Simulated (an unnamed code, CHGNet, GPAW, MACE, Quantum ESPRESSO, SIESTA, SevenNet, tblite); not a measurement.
**CsCl-type MgTl, displaced supercell (54 atoms) in SIESTA**

Aim: run CsCl-type MgTl, displaced supercell (54 atoms) in SIESTA and see how near its forces come to a plane-wave reference.

Program: SIESTA 5.4.2. Level of theory: the method is named at each step. Results are calculated unless marked as measured.

The database entry behind the starting cell differs from later determinations by our own check (0.1 to 0.3 % short, probably kX units), so it need not match the best structure at ambient conditions.

### 1. Starting point

The cell holds 54 atoms: 27 Mg and 27 Tl. Cell: a = 10.884 Å, b = 10.884 Å, c = 10.884 Å, α = 90.0°, β = 90.0°, γ = 90.0°. It derives from MgTl (CsCl-type), repeated 3×3×3. CsCl-type MgTl (a = 3.628 Å), 3 x 3 x 3 conventional cells; every coordinate displaced by a Gaussian of 0.05 Å. Then every atom was moved at random, 0.03 Å r.m.s. a Cartesian component.

The yardstick, on the same geometry:

* method: Kohn-Sham DFT, PBE, PAW, plane waves (unnamed code); cutoff 420 eV, Γ point, fermi-dirac smearing of 0.05 eV; PAW set soft_2
* r.m.s. force component: 0.1291 eV/Å
* longest force: 0.5555 eV/Å
* pressure: 6.026 GPa
* SCF cycles: 8
* time: 17 s on 4 threads of Arm Neoverse V1, shared host
* CPU time: 61 s

### 2. PBE, DZP, shift 0.01 Ry, mesh 500 Ry

Method: Kohn-Sham DFT, PBE, PseudoDojo 0.4.1 norm-conserving pseudopotentials (converted to PSML), numerical atomic orbitals (DZP), diagonalisation.

The .psml files are PseudoDojo norm-conserving potentials that we converted to this format, checked against plane waves on the same files for H, C, O, Si, Ge and Ca alone.

input.fdf reads:

```
SystemLabel cell
NumberOfAtoms 54
NumberOfSpecies 2
%block ChemicalSpeciesLabel
  1 12 Mg
  2 81 Tl
%endblock ChemicalSpeciesLabel
LatticeConstant 1.0 Ang
%block LatticeVectors
  10.88400 0.00000 0.00000
  0.00000 10.88400 0.00000
  0.00000 0.00000 10.88400
%endblock LatticeVectors
PAO.BasisSize DZP
PAO.EnergyShift 0.01 Ry
XC.Functional GGA
XC.Authors PBE
MeshCutoff 500 Ry
%block kgrid_Monkhorst_Pack
  1 0 0 0.0
  0 1 0 0.0
  0 0 1 0.0
%endblock kgrid_Monkhorst_Pack
SolutionMethod diagon
OccupationFunction FD
ElectronicTemperature 580 K
SCF.Mixer.Method Pulay
SCF.Mixer.Weight 0.05
SCF.Mixer.History 8
SCF.Mix Hamiltonian
MaxSCFIterations 300
SCF.DM.Tolerance 1e-04
SCF.H.Tolerance 1.0e-3 eV
WriteForces T
Write.HirshfeldPop T
Write.VoronoiPop T
Write.DM F
Write.H F
XML.Write F
AtomicCoordinatesFormat Fractional
%block AtomicCoordinatesAndAtomicSpecies
  0.00055 0.00123 0.99534 1
  0.16648 0.15948 0.16622 2
  0.99965 0.99845 0.33590 1
  0.16893 0.16894 0.49956 2
  0.99977 0.00533 0.66844 1
  0.16261 0.16754 0.83246 2
  0.98917 0.32823 0.99688 1
  0.15824 0.50399 0.15657 2
  0.00504 0.33456 0.33120 1
  0.15634 0.50281 0.49511 2
  0.99928 0.33274 0.66690 1
  0.16388 0.50498 0.83032 2
  0.00171 0.66656 0.00104 1
  0.16442 0.83144 0.17223 2
  0.00128 0.65828 0.33558 1
  0.16908 0.83661 0.50245 2
  0.99766 0.66705 0.66857 1
  0.17145 0.83859 0.83513 2
  0.33810 0.00067 0.00020 1
  0.50065 0.17438 0.15208 2
  0.33775 0.00646 0.33014 1
  0.50111 0.16691 0.49586 2
  0.33668 0.99846 0.65822 1
  0.50079 0.16731 0.85188 2
  0.33258 0.33004 0.99295 1
  0.49906 0.50829 0.17045 2
  0.33510 0.33167 0.33050 1
  0.50017 0.50664 0.49915 2
  0.33598 0.33768 0.66686 1
  0.48980 0.49529 0.82946 2
  0.33412 0.67424 0.00042 1
  0.49858 0.83485 0.16173 2
  0.33822 0.65840 0.33346 1
  0.49489 0.83473 0.50617 2
  0.33761 0.66898 0.67115 1
  0.49433 0.83455 0.82120 2
  0.66888 0.00847 0.99656 1
  0.83289 0.16979 0.15575 2
  0.67013 0.99806 0.33247 1
  0.83682 0.17243 0.50393 2
  0.67405 0.99909 0.67054 1
  0.83214 0.16378 0.82930 2
  0.67059 0.33595 0.00024 1
  0.83920 0.50070 0.16614 2
  0.66549 0.32681 0.32997 1
  0.82662 0.49869 0.50840 2
  0.66095 0.32621 0.66066 1
  0.83158 0.49661 0.84573 2
  0.66598 0.66504 0.99507 1
  0.82816 0.83607 0.17107 2
  0.66979 0.66369 0.32759 1
  0.83573 0.83413 0.49758 2
  0.67057 0.66710 0.66688 1
  0.83398 0.83373 0.83483 2
%endblock AtomicCoordinatesAndAtomicSpecies
```

On the command line:

```console
OMP_NUM_THREADS=1 mpirun -np 2 siesta < input.fdf > output.txt
```

The log of the run:

```text
Version         : 5.4.2
reinit: System Name:
reinit: System Label: cell
initatom: Reading input for the pseudopotentials and atomic orbitals ----------
Species number:   1 Atomic number:   12 Label: Mg
Species number:   2 Atomic number:   81 Label: Tl
Ground state valence configuration (from tables):   3s02  3p00  3d00  4f00
Ground state valence configuration (from tables):   6s02  6p01  6d00  5f00
---- Processing specs for species: Mg
GGA--PBE XC_GGA_X_PBE--XC_GGA_C_PBE pb
Semicore shell(s) with  8 electrons included in the valence for Mg
---- Processing specs for species: Tl
GGA--PBE XC_GGA_X_PBE--XC_GGA_C_PBE pb
Semicore shell(s) with 10 electrons included in the valence for Tl
Semicore shell(s): 2s 2p
Fallback to non-perturbative polarization scheme for Mg
Please see the manual if this is not desired in principle
Semicore shell(s): 5d
Fallback to non-perturbative polarization scheme for Tl
Please see the manual if this is not desired in principle
Mg pseudopotential only contains V_ls up to l=1 -- lmxkb reset.
Tl pseudopotential only contains V_ls up to l=2 -- lmxkb reset.
Using PAO.SplitTailNorm
%block ChemicalSpeciesLabel
    1   12 Mg                      # Species index, atomic number, species label
    2   81 Tl                      # Species index, atomic number, species label
%endblock ChemicalSpeciesLabel
%block PAO.Basis                 # Define Basis set
Mg                    4                    # Species label, number of l-shells
 n=2   0   1                         # n, l, Nzeta
   2.332
   1.000
 n=3   0   2                         # n, l, Nzeta
   7.124      5.248
   1.000      1.000
 n=2   1   1                         # n, l, Nzeta
   2.593
   1.000
 n=3   1   1                         # n, l, Nzeta
   7.124
   1.000
Tl                    4                    # Species label, number of l-shells
 n=6   0   2                         # n, l, Nzeta
   5.831      4.231
   1.000      1.000
 n=6   1   2                         # n, l, Nzeta
   8.514      6.355
   1.000      1.000
 n=5   2   1                         # n, l, Nzeta
   3.944
   1.000
 n=6   2   1                         # n, l, Nzeta
   8.514
   1.000
%endblock PAO.Basis
coor:   Atomic-coordinates input format  =     Fractional
siesta: System type = bulk
initatomlists: Number of atoms, orbitals, and projectors:     54   729   702
siesta: ******************** Simulation parameters ****************************
Total number of electrons:   621.000000
Total ionic charge:   621.000000
 Kpoints in:            1 . Kpoints trimmed:            1
siesta: k-grid: Number of k-points = 1
siesta: k-points from Monkhorst-Pack grid
siesta: k-cutoff (effective) =     5.442 Ang
siesta: k-point supercell and displacements
siesta: k-grid:     1     0     0      0.000
siesta: k-grid:     0     1     0      0.000
siesta: k-grid:     0     0     1      0.000
                     ====================================
                        Single-point calculation
                     ====================================
outcell: Unit cell vectors (Ang):
       10.884000    0.000000    0.000000
        0.000000   10.884000    0.000000
        0.000000    0.000000   10.884000
outcell: Cell vector modules (Ang)   :   10.884000   10.884000   10.884000
outcell: Cell angles (23,13,12) (deg):     90.0000     90.0000     90.0000
outcell: Cell volume (Ang**3)        :   1289.3345
Gamma-point calculation with multiply-connected orbital pairs
Gamma-point calculation with multiply-connected orbital pairs
Folding of H and S implicitly performed
Folding of H and S implicitly performed
new_DM -- step:     1
Initializing Density Matrix...
Attempting to read DM from file... Failed...
DM filled with atomic data:
InitMesh: MESH = 150 x 150 x 150 = 3375000
InitMesh: Mesh cutoff (required, used) =   500.000   524.937 Ry
stepf: Fermi-Dirac step function
        iscf     Eharris(eV)        E_KS(eV)     FreeEng(eV)     dDmax    Ef(eV) dHmax(eV)
   scf:    1   -88162.369099   -88256.993873   -88257.507226  1.324690 -3.276085  4.209198
   scf:    2   -88259.255013   -88258.158741   -88258.679880  0.019125 -3.284309  3.749174
   scf:    3   -88262.655574   -88260.485407   -88261.017012  0.045536 -3.306649  3.267869
   scf:    4   -88265.756256   -88263.797435   -88264.344893  0.160550 -3.386028  1.007205
   scf:    5   -88263.858120   -88263.839804   -88264.380799  0.011825 -3.388048  0.507940
   scf:    6   -88263.985752   -88263.918664   -88264.454579  0.008812 -3.381925  0.378459
[...]
scf:   15   -88263.983799   -88263.983730   -88264.522678  0.000139 -3.373809  0.001515
   scf:   16   -88263.983684   -88263.983708   -88264.522680  0.000067 -3.374063  0.001025
   scf:   17   -88263.983692   -88263.983700   -88264.522680  0.000019 -3.374134  0.000914
SCF Convergence by DM+H criterion
max |DM_out - DM_in|         :     0.0000192276
max |H_out - H_in|      (eV) :     0.0009143591
SCF cycle converged after 17 iterations
Using DM_out to compute the final energy and forces
siesta: E_KS(eV) =           -88263.9837
siesta: E_KS - E_eggbox =    -88263.9837
siesta: Atomic forces (eV/Ang):
     1   -0.107844   -0.072451    0.128391
     2   -0.042005    0.011937   -0.153157
     3   -0.114525    0.178012   -0.035079
     4    0.086451   -0.070577    0.024823
     5   -0.047297   -0.055058   -0.118272
     6    0.186594   -0.035131   -0.001330
[...]
52    0.171959   -0.180219    0.039824
    53   -0.052450   -0.039600    0.078084
    54    0.127116   -0.182391    0.028731
----------------------------------------
   Tot    0.054481    0.072324   -0.117617
----------------------------------------
   Max    0.569015
   Res    0.153818    sqrt( Sum f_i^2 / 3N )
----------------------------------------
   Max    0.569015    constrained
Stress tensor Voigt[x,y,z,yz,xz,xy] (kbar):      -81.01      -80.78      -81.96       -2.55        0.76       -0.10
(Free)E + p*V (eV/cell)   -88199.1367
Target enthalpy (eV/cell)   -88264.5227
siesta: Program's energy decomposition (eV):
siesta: Ebs     =    -16766.304997
siesta: Eions   =    102550.337548
siesta: Ena     =      6640.769233
siesta: Ekin    =     47696.917657
siesta: Enl     =    -20733.726269
siesta: DEna    =       587.909745
siesta: DUscf   =        17.620296
siesta: Ex      =    -18692.699957
siesta: Ec      =     -1230.436856
siesta: Exc     =    -19923.136813
siesta: Eharris =    -88263.983692
siesta: Etot    =    -88263.983700
siesta: FreeEng =    -88264.522680
siesta: Final energy (eV):
siesta:  Band Struct. =  -16766.304997
siesta:       Kinetic =   47696.917657
siesta:       Hartree =   22674.851267
siesta:         Exch. =  -18692.699957
siesta:         Corr. =   -1230.436856
siesta:   Exch.-corr. =  -19923.136813
siesta:  Ion-electron =  -94620.884541
siesta:       Ion-ion =  -44091.731269
siesta:         Total =  -88263.983700
siesta:         Fermi =      -3.374134
siesta: Stress tensor (static) (eV/Ang**3):
siesta:    -0.050563   -0.000061    0.000477
siesta:    -0.000061   -0.050418   -0.001589
siesta:     0.000477   -0.001589   -0.051158
siesta: Cell volume =       1289.334487 Ang**3
siesta: Pressure (static):
siesta:                Solid            Molecule  Units
siesta:           0.00055233          0.00050813  Ry/Bohr**3
siesta:           0.05071295          0.04665423  eV/Ang**3
siesta:          81.25109833         74.74831979  kBar
    Orbital volume contribution        =          56.984142 eV
    (Free)E + p_basis*V_orbitals       =      -88207.538538 eV
    (Free)Eharris+ p_basis*V_orbitals  =      -88207.538530 eV
Hirshfeld Atomic Populations:
Atom #   charge [q] valence [e]  Species
     1     0.085993    9.914007  Mg
     2    -0.083916   13.083916  Tl
     3     0.088319    9.911681  Mg
     4    -0.093823   13.093823  Tl
     5     0.084249    9.915751  Mg
     6    -0.078565   13.078565  Tl
     7     0.082983    9.917017  Mg
     8    -0.083117   13.083117  Tl
     9     0.088606    9.911394  Mg
    10    -0.082900   13.082900  Tl
    11     0.086974    9.913026  Mg
    12    -0.084260   13.084260  Tl
[...]
--------------------
 Total     0.000008
Voronoi Atomic Populations:
Atom #   charge [q] valence [e]  Species
[...]
49     0.116646    9.883354  Mg
    50    -0.113037   13.113037  Tl
    51     0.119123    9.880877  Mg
    52    -0.115541   13.115541  Tl
    53     0.116727    9.883273  Mg
    54    -0.117704   13.117704  Tl
--------------------
 Total     0.000009
```

Banners, paths, timers and routine set-up lines are dropped from the logs unmarked, and long logs keep their key lines alone; longer cuts are marked.

Against the reference:

| Property | Result |
| --- | --- |
| r.m.s. force component | 0.1538 eV/Å |
| r.m.s. difference of force components | 33.48 meV/Å |
| longest difference of force vectors | 116.2 meV/Å |
| force difference over r.m.s. force | 25.94 % |
| slope of forces against the reference's | 1.177 |
| correlation of force components | 0.9872 |
| pressure | 8.125 GPa |
| pressure difference | 2.099 GPa |

This run lies far from the reference in forces at the same functional.

Length of the force difference by element (eV/Å):

| element | atoms | mean | most |
| --- | --- | --- | --- |
| Mg | 27 | 0.063 | 0.12 |
| Tl | 27 | 0.041 | 0.086 |

The surroundings of Tl24, which bears the longest force, nearest first, numbered as they follow in the input and with coordinates relative to it.

| atom | x | y | z | distance (Å) | bonds | Hirshfeld charge (e) | Fx | Fy | Fz (eV/Å) |
| --- | --- | --- | --- | --- | --- | --- | --- | --- | --- |
| Tl24 | 0.00 | 0.00 | 0.00 | 0.00 | 14 | -0.09 | 0.029 | -0.113 | -0.569 |
| Mg37 | 1.83 | -1.73 | 1.57 | 2.97 | 14 | 0.09 | -0.030 | -0.395 | 0.088 |
| Mg25 | -1.83 | 1.77 | 1.54 | 2.97 | 14 | 0.09 | -0.227 | 0.294 | 0.274 |
| Mg19 | -1.77 | -1.81 | 1.61 | 3.01 | 14 | 0.08 | -0.147 | -0.072 | 0.048 |
| Mg43 | 1.85 | 1.84 | 1.61 | 3.06 | 14 | 0.08 | -0.179 | 0.140 | -0.010 |
| Mg47 | 1.74 | 1.73 | -2.08 | 3.22 | 14 | 0.09 | -0.019 | 0.155 | 0.179 |
| Tl20 | 0.00 | 0.08 | 3.27 | 3.27 | 14 | -0.10 | 0.056 | -0.064 | 0.398 |
| Mg29 | -1.79 | 1.85 | -2.01 | 3.27 | 14 | 0.09 | -0.168 | -0.188 | -0.147 |
| Mg41 | 1.89 | -1.83 | -1.97 | 3.29 | 14 | 0.09 | -0.289 | 0.133 | -0.156 |
| Mg23 | -1.79 | -1.84 | -2.11 | 3.32 | 14 | 0.08 | -0.063 | 0.429 | 0.209 |
| Tl30 | -0.12 | 3.57 | -0.24 | 3.58 | 14 | -0.09 | 0.290 | 0.074 | 0.238 |
| Tl42 | 3.61 | -0.04 | -0.25 | 3.61 | 14 | -0.10 | 0.121 | 0.082 | -0.012 |
| Tl36 | -0.07 | -3.62 | -0.33 | 3.64 | 14 | -0.09 | 0.228 | 0.053 | 0.272 |
| Tl6 | -3.68 | 0.00 | -0.21 | 3.69 | 14 | -0.08 | 0.187 | -0.035 | -0.001 |
| Tl22 | 0.00 | 0.00 | -3.87 | 3.87 | 14 | -0.09 | 0.078 | -0.133 | 0.119 |

Forces lie 26 % from the reference's.

### 3. PBE, DZP, shift 0.01 Ry, mesh 200 Ry

Method: Kohn-Sham DFT, PBE, PseudoDojo 0.4.1 norm-conserving pseudopotentials (converted to PSML), numerical atomic orbitals (DZP), diagonalisation.

Edit input.fdf of step 2 so:

```diff
@@ -17,3 +17,3 @@
 XC.Authors PBE
-MeshCutoff 500 Ry
+MeshCutoff 200 Ry
 %block kgrid_Monkhorst_Pack
```

On the command line:

```console
OMP_NUM_THREADS=1 siesta < input.fdf > output.txt
```

The log of the run:

```text
Version         : 5.4.2
reinit: System Name:
reinit: System Label: cell
initatom: Reading input for the pseudopotentials and atomic orbitals ----------
Species number:   1 Atomic number:   12 Label: Mg
Species number:   2 Atomic number:   81 Label: Tl
Ground state valence configuration (from tables):   3s02  3p00  3d00  4f00
Ground state valence configuration (from tables):   6s02  6p01  6d00  5f00
---- Processing specs for species: Mg
GGA--PBE XC_GGA_X_PBE--XC_GGA_C_PBE pb
Semicore shell(s) with  8 electrons included in the valence for Mg
[... lines left out ...]
stepf: Fermi-Dirac step function
        iscf     Eharris(eV)        E_KS(eV)     FreeEng(eV)     dDmax    Ef(eV) dHmax(eV)
[... lines left out ...]
SCF Convergence by DM+H criterion
[... lines left out ...]
SCF cycle converged after 17 iterations
[... lines left out ...]
   Max    0.564736
[... lines left out ...]
   Max    0.564736    constrained
Stress tensor Voigt[x,y,z,yz,xz,xy] (kbar):      -82.19      -81.95      -83.06       -2.51        0.78       -0.08
[... lines left out ...]
siesta: FreeEng =    -88265.044691
[... lines left out ...]
siesta:   Exch.-corr. =  -19923.689785
siesta:  Ion-electron =  -94620.998829
siesta:       Ion-ion =  -44091.913685
siesta:         Total =  -88264.505721
siesta:         Fermi =      -3.373913
siesta: Stress tensor (static) (eV/Ang**3):
siesta:    -0.051298   -0.000049    0.000484
siesta:    -0.000049   -0.051149   -0.001566
siesta:     0.000484   -0.001566   -0.051844
siesta: Cell volume =       1289.334487 Ang**3
siesta: Pressure (static):
siesta:                Solid            Molecule  Units
siesta:           0.00056015          0.00050564  Ry/Bohr**3
siesta:           0.05143027          0.04642585  eV/Ang**3
siesta:          82.40037256         74.38241566  kBar
    Orbital volume contribution        =          56.984142 eV
    (Free)E + p_basis*V_orbitals       =      -88208.060549 eV
    (Free)Eharris+ p_basis*V_orbitals  =      -88208.060541 eV
Hirshfeld Atomic Populations:
Atom #   charge [q] valence [e]  Species
     1     0.086077    9.913923  Mg
     2    -0.084012   13.084012  Tl
     3     0.088494    9.911506  Mg
     4    -0.093947   13.093947  Tl
     5     0.084310    9.915690  Mg
     6    -0.078676   13.078676  Tl
[...]
--------------------
 Total     0.000013
Voronoi Atomic Populations:
Atom #   charge [q] valence [e]  Species
[...]
51     0.120457    9.879543  Mg
    52    -0.117276   13.117276  Tl
    53     0.116479    9.883521  Mg
    54    -0.121638   13.121638  Tl
--------------------
 Total     0.000013
```

Compared with the plane-wave run:

```yaml
r_m_s_force_component: 0.1604 eV/Å
r_m_s_difference_of_force_components: 50.96 meV/Å
longest_difference_of_force_vectors: 223.5 meV/Å
force_difference_over_r_m_s_force: 39.48 %
slope_of_forces_against_the_reference_s: 1.194
correlation_of_force_components: 0.9613
pressure: 8.24 GPa
pressure_difference: 2.214 GPa
energy_less_the_same_level_run_s: -9.667 meV/atom
r_m_s_force_difference_from_the_same_level_run: 35.4 meV/Å
```

This run lies far from the reference in forces at the same functional.

Against the first run (26 %), the force difference from the reference is 39 %: the grid matters here.

The difference per atom is largest on Mg (0.11 eV/Å on average, against 0.042 on Tl). The forces add up to 0.66 eV/Å instead of zero, usually a sign of too coarse a grid.

(Part 1 of 2 ends here.)

[Also dropped from logs without a mark: logging warnings of Python, and SIESTA's first energy breakdown and zero terms.]

[Logs are printed without paths, hosts, clocks, repeated set-up lines and the standing remarks that a program may print on its own settings, such as how far it seeks lower states.]

[Hosts, paths, dates, database ids (printed as entryN), source tags and the programs' standing remarks are cut or masked in the printed files.]

[This study's Quantum ESPRESSO runs used version 7.5.]
